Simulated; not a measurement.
**Screening in SnSe (Pnma)**

Aim: the electronic dielectric constant of SnSe (Pnma) by perturbation theory, a sum over states and the RPA step of G0W0.

Method: linear response on PBE, plane waves, PAW.

This is a report of a sequence of runs, with most program output left out.

In doubt: the program warns that the response may not be converged on this k-mesh (step 2), which bears on dielectric and field responses.

**1. The starting structure**

The structure is orthorhombic, space group Pnma (No. 62). Conventional cell: a = 11.502 Å, b = 4.154 Å, c = 4.444 Å, α = 90.00°, β = 90.00°, γ = 90.00°. Sn has 5 Se at 2.77 to 3.32 Å nearest. Nearest to Se lie 5 Sn at 2.77 to 3.32 Å. Farther neighbours and most contacts between anions are not listed.

Geometry: measured lattice cell, ions relaxed with PBE; the structure entry is the Materials Project's. The runs that relaxed it are not among those shown. The default PAW set here is soft_2. Its files were made with PBE.

**2. Response to a homogeneous field**

The response to a uniform field gives ε∞, a yardstick for the screening that GW builds on its mesh.

This step: dielectric response by perturbation theory, PBE, plane waves, PAW.

input.yaml reads:

```yaml
crystal:
  lattice:
    - [11.5022, 0.0, 0.0]
    - [0.0, 4.154, 0.0]
    - [0.0, 0.0, 4.4445]
  atoms:
    - { symbol: Sn, position: [0.6180906623, 0.75, 0.397535038] }
    - { symbol: Sn, position: [0.8819093377, 0.25, 0.897535038] }
    - { symbol: Sn, position: [0.3819093377, 0.25, 0.602464962] }
    - { symbol: Sn, position: [0.1180906623, 0.75, 0.102464962] }
    - { symbol: Se, position: [0.1433532693, 0.25, 0.5232051378] }
    - { symbol: Se, position: [0.6433532693, 0.25, 0.9767948622] }
    - { symbol: Se, position: [0.3566467307, 0.75, 0.0232051378] }
    - { symbol: Se, position: [0.8566467307, 0.75, 0.4767948622] }
kpoints:
  mp_grid: { grid: [2, 6, 6] }
hamiltonian:
  xc: pbe
scf:
  occupations: { method: fixed }
dielectric: {}
```

Launch:

```sh
$ dft run input.yaml --threads 3 --pin off --max-ram 92160MiB --backend cuda --events-out ev --progress --plain --runs-dir out --devices 1 --max-vram 13GiB
```

Elapsed: 1.7 min, on 1 × NVIDIA H100 80GB HBM3 (shared by 6 runs) with 3 threads of AMD EPYC 7R13 (Zen 3), shared host; peak memory 8 GiB.

Numbers from this step:

```
stated error of ε∞ : 0.86
```

One over ε∞ averages 0.05, well under the quarter of exact exchange in PBE0, which by this rule of thumb may open the gap too far.

High-frequency dielectric tensor:

```
18.96  0.00  0.00
 0.00 23.59  0.00
 0.00  0.00 20.73
```

Born effective charge (e), principal values of the symmetric part by kind of site:

| atom | atoms with these values | low | middle | high | mean |
| --- | --- | --- | --- | --- | --- |
| Sn1 | 4 | 3.45 | 4.08 | 4.35 | 3.96 |
| Se5 | 4 | -4.35 | -4.32 | -3.21 | -3.96 |

In full for Se5:

```
-3.76  0.00 -0.54
 0.00 -4.35  0.00
-0.57  0.00 -3.77
```

**3. Independent-particle spectrum**

The independent-particle spectrum shows where the oscillator strength lies, before excitons and local fields.

This step: independent-particle optics on PBE, plane waves, PAW.

Edit input.yaml of step 2 so:

```diff
@@ -20,2 +20,4 @@
   occupations: { method: fixed }
-dielectric: {}
+  n_extra_bands: 145
+output:
+  optics: { e_range: [0, 25], de: 0.1, sigma: 0.2 }
```

Elapsed: 2 min, on 1 × NVIDIA H100 80GB HBM3 (shared by 6 runs) with 3 threads; peak memory 3.7 GiB.

Numbers from this step:

```yaml
eps_infinity_without_local_fields_xx_yy_zz: 20.29, 24.63, 22.14
electrons_in_the_f_sum_xx_yy_zz: 75.42, 75.50, 75.34
bands_in_the_explicit_sum_the_static_value_is_completed_to_all_bands: 205
```

The sum gives ε∞ = 20.29, 24.63 and 22.14 without local fields.

Independent particles, no local fields, Gaussian width 0.2 eV. Table of ε₂ by photon energy; read off at these points:

| photon energy (eV) | xx | yy | zz |
| --- | --- | --- | --- |
| 0.0 | 0 | 0 | 0 |
| 1.0 | 1.13 | 4.27 | 4.37 |
| 1.8 | 25.6 | 34.4 | 19.9 |
| 2.0 | 23.6 | 40.1 | 24.0 |
| 2.5 | 19.4 | 28.0 | 32.5 |
| 3.0 | 22.5 | 19.7 | 25.9 |
| 4.0 | 15.5 | 11.9 | 12.3 |
| 5.0 | 8.91 | 6.78 | 5.93 |
| 6.0 | 4.20 | 5.10 | 4.02 |
| 7.0 | 3.30 | 3.12 | 3.19 |
| 8.0 | 2.77 | 3.05 | 3.72 |
| 9.0 | 2.49 | 2.24 | 2.43 |
| 10.0 | 1.57 | 1.50 | 1.78 |
| 11.0 | 1.08 | 1.03 | 1.20 |
| 12.0 | 0.681 | 0.778 | 0.780 |
| 13.0 | 0.546 | 0.581 | 0.604 |
| 14.0 | 0.526 | 0.478 | 0.510 |
| 15.0 | 0.396 | 0.368 | 0.398 |
| 16.0 | 0.334 | 0.332 | 0.340 |
| 17.0 | 0.268 | 0.292 | 0.291 |
| 18.0 | 0.200 | 0.239 | 0.218 |
| 19.0 | 0.167 | 0.189 | 0.182 |
| 20.0 | 0.147 | 0.148 | 0.144 |
| 21.0 | 0.124 | 0.113 | 0.122 |
| 22.0 | 0.132 | 0.125 | 0.118 |
| 23.0 | 0.299 | 0.284 | 0.291 |
| 24.0 | 0.300 | 0.305 | 0.321 |
| 25.0 | 0.264 | 0.254 | 0.275 |

Independent particles, no local fields, Gaussian width 0.2 eV. The loss function by photon energy; read off at these points:

| photon energy (eV) | xx | yy | zz |
| --- | --- | --- | --- |
| 0.0 | 0 | 0 | 0 |
| 1.0 | 0.00157 | 0.00436 | 0.00493 |
| 2.0 | 0.0321 | 0.0206 | 0.0210 |
| 3.0 | 0.0422 | 0.0506 | 0.0386 |
| 4.0 | 0.0598 | 0.0696 | 0.0579 |
| 5.0 | 0.0895 | 0.101 | 0.104 |
| 6.0 | 0.0942 | 0.123 | 0.145 |
| 7.0 | 0.187 | 0.195 | 0.211 |
| 8.0 | 0.257 | 0.242 | 0.227 |
| 9.0 | 0.261 | 0.229 | 0.274 |
| 10.0 | 0.248 | 0.284 | 0.311 |
| 11.0 | 0.342 | 0.419 | 0.355 |
| 12.0 | 0.498 | 0.613 | 0.566 |
| 13.0 | 1.08 | 0.886 | 0.919 |
| 14.0 | 1.44 | 1.53 | 1.44 |
| 15.0 | 2.24 | 2.49 | 2.27 |
| 16.0 | 2.99 | 2.98 | 2.93 |
| 16.2 | 3.08 | 3.07 | 2.95 |
| 16.6 | 3.25 | 2.86 | 2.88 |
| 17.0 | 3.01 | 2.54 | 2.80 |
| 18.0 | 2.09 | 2.03 | 2.11 |
| 19.0 | 1.05 | 1.24 | 1.23 |
| 20.0 | 0.610 | 0.673 | 0.637 |
| 21.0 | 0.371 | 0.351 | 0.383 |
| 22.0 | 0.249 | 0.238 | 0.227 |
| 23.0 | 0.514 | 0.480 | 0.483 |
| 24.0 | 0.492 | 0.498 | 0.511 |
| 25.0 | 0.586 | 0.532 | 0.590 |

Independent particles, no local fields, Gaussian width 0.2 eV. The ε₁ by photon energy:

| photon energy (eV) | xx | yy | zz |
| --- | --- | --- | --- |
| 0 | 20.2 | 24.6 | 22.1 |
| 1 | 26.8 | 31.0 | 29.5 |
| 2 | 13.4 | 18.5 | 23.8 |
| 3 | 5.16 | -0.541 | 0.647 |
| 4 | -4.40 | -5.39 | -7.84 |
| 5 | -4.49 | -4.63 | -4.67 |
| 6 | -5.19 | -3.94 | -3.39 |
| 7 | -2.61 | -2.50 | -2.22 |
| 8 | -1.77 | -1.81 | -1.61 |
| 9 | -1.83 | -2.18 | -1.73 |
| 10 | -1.97 | -1.74 | -1.60 |
| 11 | -1.41 | -1.18 | -1.39 |
| 12 | -0.950 | -0.814 | -0.878 |
| 13 | -0.455 | -0.564 | -0.541 |
| 14 | -0.299 | -0.291 | -0.307 |
| 15 | -0.141 | -0.110 | -0.132 |
| 16 | 4.5e-4 | 0.0333 | 0.0224 |
| 17 | 0.131 | 0.172 | 0.139 |
| 18 | 0.236 | 0.247 | 0.236 |
| 19 | 0.362 | 0.342 | 0.339 |
| 20 | 0.469 | 0.445 | 0.454 |
| 21 | 0.564 | 0.556 | 0.552 |
| 22 | 0.715 | 0.714 | 0.712 |
| 23 | 0.701 | 0.716 | 0.719 |
| 24 | 0.721 | 0.721 | 0.725 |
| 25 | 0.617 | 0.643 | 0.625 |

**4. RPA screening from the G0W0 run**

G0W0 replaces the xc potential by the self-energy, built once from these orbitals. Only a window of levels is corrected, while the sums run over the empty bands that the input names.

This step: G0W0 on PBE, plane waves, PAW.

Edit input.yaml of step 3 so:

```diff
@@ -15,3 +15,3 @@
 kpoints:
-  mp_grid: { grid: [2, 6, 6] }
+  mp_grid: { grid: [2, 4, 4] }
 hamiltonian:
@@ -20,4 +20,7 @@
   occupations: { method: fixed }
-  n_extra_bands: 145
-output:
-  optics: { e_range: [0, 25], de: 0.1, sigma: 0.2 }
+gw:
+  n_empty_bands: 975
+  ecut_chi: 160.0
+  qp_bands: [v2, c2]
+  qp_kpoints: band_edges
+  screening: { model: contour_deformation }
```

It took 1.7 min on 1 × NVIDIA H100 80GB HBM3 (shared by 6 runs) with 3 threads; peak memory 5.1 GiB.

Numbers from this step:

```yaml
bands_summed: 1035
rpa_eps_infinity_on_this_mesh_eigenvalues: 15.43, 16.81, 25.16
plane_waves_in_the_screening_matrix: 1003
g0w0_gap_on_the_mesh: 1.152 eV
k_of_the_valence_top: 0, 0, -0.5
k_of_the_conduction_bottom: 0, 0, 0
starting_gap_on_the_mesh: 0.8500 eV
least_direct_g0w0_gap_on_the_computed_points: 1.543 eV
```

The gap on the mesh goes from 0.85 eV to 1.15 eV, a correction of +0.30 eV. Between the two edge states, bare exchange in place of the xc potential would open the gap by 3.87 eV, and correlation takes back 3.58 eV.

Mean over the mesh in bins of 0.25 1/Å. Table of static inverse dielectric function, diagonal by length of q+G:

| length of q+G (Å⁻¹) | static inverse dielectric function, diagonal |
| --- | --- |
| 0.31 | 0.0915 |
| 0.51 | 0.142 |
| 0.77 | 0.216 |
| 1.25 | 0.375 |
| 1.52 | 0.459 |
| 1.76 | 0.530 |
| 2.01 | 0.598 |
| 2.26 | 0.660 |
| 2.75 | 0.756 |
| 3.00 | 0.795 |
| 3.25 | 0.828 |
| 3.50 | 0.858 |
| 3.75 | 0.884 |
| 3.99 | 0.905 |
| 4.50 | 0.936 |
| 4.75 | 0.947 |
| 5.00 | 0.956 |
| 5.25 | 0.964 |
| 5.50 | 0.970 |
| 6.01 | 0.980 |
| 6.25 | 0.984 |
| 6.43 | 0.986 |

**5. The values together**

Times are wall times on 1 × NVIDIA H100 80GB HBM3 (shared by 6 runs) with 3 threads of AMD EPYC 7R13 (Zen 3), shared host, good to a factor of about two.

| method | mesh | ε∞, low | middle | high | mean | time |
| --- | --- | --- | --- | --- | --- | --- |
| perturbation theory (local fields and xc kernel) | 2×6×6 (response on 1008 points) | 18.96 | 20.73 | 23.59 | 21.09 | 1.7 min |
| sum over states (no local fields) | 2×6×6 | 20.29 | 22.14 | 24.63 | 22.35 | 2 min |
| RPA with local fields, on the GW mesh | 2×4×4 | 15.43 | 16.81 | 25.16 | 19.13 | 1.7 min |

**6. Outcome**

| Quantity | Value |
| --- | --- |
| perturbation theory (local fields and xc kernel) | 18.96, 20.73, 23.59 |
| sum over states (no local fields) | 20.29, 22.14, 24.63 |
| RPA with local fields, on the GW mesh | 15.43, 16.81, 25.16 |

What this shows: Mean Born effective charge: Sn1 3.96, Se5 -3.96 e. The most distinct maxima of the ε₂ (xx) lie at 1.8 and 2.9 eV, the highest at 1.8 eV. The loss function (xx) has its highest peak at 16.6 eV. The sum without local fields gives 22.35 in the mean against 21.09 by perturbation theory; local fields lower ε∞ and the xc kernel gives part of it back, though the sum also carries the error of its own mesh. The RPA values on the 2×4×4 mesh average 0.91 times those of perturbation theory (means 19.13 and 21.09, which can hide unlike anisotropies). Without the xc kernel RPA should lie a little lower, as the mean does. PBE usually puts the gap too low, which tends to raise ε∞. Ions are clamped, so the lattice part of the static constant is not in these numbers.

[Paths, hosts, dates, memory and timing lines, banners, echoed tables and standing remarks are left out of the program output.]

[Logs are printed without paths, hosts, clocks, repeated set-up lines and the standing remarks that a program may print on its own settings, such as how far it seeks lower states.]

[Runs of the session that timed out or met a known fault of the program may be left out.]

[Cells called generated may have been cut or substituted from an entry of the Crystallography Open Database or the Materials Project.]

[Hosts, paths, dates, database ids (printed as entryN), source tags and the programs' standing remarks are cut or masked in the printed files.]
